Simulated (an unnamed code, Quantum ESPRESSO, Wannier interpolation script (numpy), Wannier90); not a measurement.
# InBi: spin Hall conductivity from Wannier functions, part 3 of 3

Wanted: a Wannier model of InBi with spin–orbit coupling and its spin Hall conductivity.

Quantum ESPRESSO and Wannier90; PBE, plane waves, spinors with spin–orbit coupling; Wannier interpolation.

So far. Step 2 (Self-consistent run): The run, held to time reversal, converged; its Fermi energy lies at 10.60 eV on this program's zero. Step 6 (A variant): The subspace is picked from the outer window, which must hold at least as many states as functions at every k-point. Its top has to go up.

The database entry behind the starting cell differs from later determinations by our own check (an axis about 1.4 % long against later determinations), so it need not match the best structure at ambient conditions.

## 10. Spin Hall conductivity by postw90

Level of this step: PBE plane-wave DFT on spinors with spin-orbit coupling, PseudoDojo norm-conserving fully relativistic potentials; Wannier interpolation, rigid bands, intrinsic parts (Wannier90).

postw90 gives one component by its own formula, as a check of size and sign.

File w.win:

```
(the same file with)
berry = true
berry_task = shc
shc_method = qiao
berry_kmesh = 21 21 21
shc_alpha = 2
shc_beta = 3
shc_gamma = 1
kubo_adpt_smr = false
kubo_smr_fixed_en_width = 0.1
fermi_energy_min = 9.5985
fermi_energy_max = 11.5985
fermi_energy_step = 0.1
```

Command:

```bash
OMP_NUM_THREADS=1 mpirun -n 4 postw90.x w > shc.out
```

The program printed:

```text
[excerpt: banners, tables of k-points and intermediate centres left out]
                                    SYSTEM
                                    ------
                              Lattice Vectors (Ang)
                    a_1     4.958900   0.000000   0.000000
                    a_2     0.000000   4.958900   0.000000
                    a_3     0.000000   0.000000   4.839600
                   Unit Cell Volume:     119.00910  (Ang^3)
                        Reciprocal-Space Vectors (Ang^-1)
                    b_1     1.267052   0.000000   0.000000
                    b_2     0.000000   1.267052   0.000000
                    b_3     0.000000   0.000000   1.298286
 *----------------------------------------------------------------------------*
 |   Site       Fractional Coordinate          Cartesian Coordinate (Ang)     |
 +----------------------------------------------------------------------------+
 | in   1   0.00000   0.00000   0.00000   |    0.00000   0.00000   0.00000    |
 | in   2   0.50000   0.50000   0.00000   |    2.47945   2.47945   0.00000    |
 | bi   1   0.00000   0.50000   0.39180   |    0.00000   2.47945   1.89616    |
 | bi   2   0.50000   0.00000   0.60820   |    2.47945   0.00000   2.94344    |
 *----------------------------------------------------------------------------*
 *-------------------------------- POSTW90 -----------------------------------*
 |  Number of Wannier Functions               :                32             |
 |  Number of electrons per state             :                 1             |
 |  Scissor shift applied to conduction bands :             0.000             |
 |  Number of valence bands                   :       not defined             |
 |  Fermi energy     :      21 steps from    9.598 to   11.598 eV             |
[... cut ...]
 +----------------------------------------------------------------------------+
 | Completeness relation is fully satisfied [Eq. (B1), PRB 56, 12847 (1997)]  |
 +----------------------------------------------------------------------------+
 |                  b_k Vectors (Ang^-1) and Weights (Ang^2)                  |
 |                  ----------------------------------------                  |
 |            No.         b_k(x)      b_k(y)      b_k(z)        w_b           |
 |            ---        --------------------------------     --------        |
 +----------------------------------------------------------------------------+
 |                           b_k Directions (Ang^-1)                          |
 |                           -----------------------                          |
 |            No.           x           y           z                         |
 |            ---        --------------------------------                     |
 +----------------------------------------------------------------------------+
 Reading restart information from file w.chk :
 written on   at 20:02:59 ... done
 Reading overlaps from w.mmn in get_AA_R
 Reading spin matrices from w.spn in get_SS_R : Created
 Reading spin matrices from w.spn in get_SHC_R : Created
 Reading overlaps from w.mmn in get_SHC_R
 Properties calculated in module  b e r r y
   * Spin Hall Conductivity
     Qiao's SHC (Phys.Rev.B 98.214402)
     Fermi energy scan
 Calculation started
   k-points       wall      diff
 Interpolation grid: 21 21 21
 Using fixed smearing
       fixed smearing width    0.100 eV
 Output data files related to Spin Hall conductivity:
   * w-shc-fermiscan.dat
 All done: postw90 exiting
```

Hardware: 4 MPI ranks of Intel Xeon at 2.70GHz, shared host.

T = 0 K, mesh [21, 21, 21]. Table of spin Hall conductivity, x:yz by shift of the Fermi energy, zero at the Fermi energy typed for the model:

```
shift of the Fermi energy (eV)  spin Hall conductivity, x:yz ((hbar/e) S/cm)
                        -1.000                                           184
                        -0.900                                           244
                        -0.800                                           251
                        -0.700                                           366
                        -0.600                                           535
                        -0.500                                           673
                        -0.400                                           666
                        -0.300                                           595
                        -0.200                                           467
                        -0.100                                           346
                         0.000                                           199
                         0.100                                           160
                         0.200                                           106
                         0.300                                          50.5
                         0.400                                           5.9
                         0.500                                         -54.7
                         0.600                                          28.5
                         0.700                                          47.6
                         0.800                                           102
                         0.900                                           146
                         1.000                                           168
```

The scan is centred on the Fermi energy typed for the model. At zero temperature and on this coarse mesh it is a rough check.

## 11. Outcome

```
Hall conductivities : none obtained
```

What this shows: No Hall value is taken from this chain: the model missed its limits, as told above.

[Logs and program files are shortened in this print: banners, set-up blocks, solver, clock and traceback lines can be left out without a mark of their own.]

[Logs are printed without paths, hosts, clocks, repeated set-up lines and the standing remarks that a program may print on its own settings, such as how far it seeks lower states.]

[Hosts, paths, dates, database ids (printed as entryN), source tags and the programs' standing remarks are cut or masked in the printed files.]

[Where a cell is said to come from a database of computed structures, the database is the Materials Project.]

[Lattice constants of own cells that a recipe calls measured were typed without a cited source.]

[This study's Quantum ESPRESSO runs used version 7.5.]
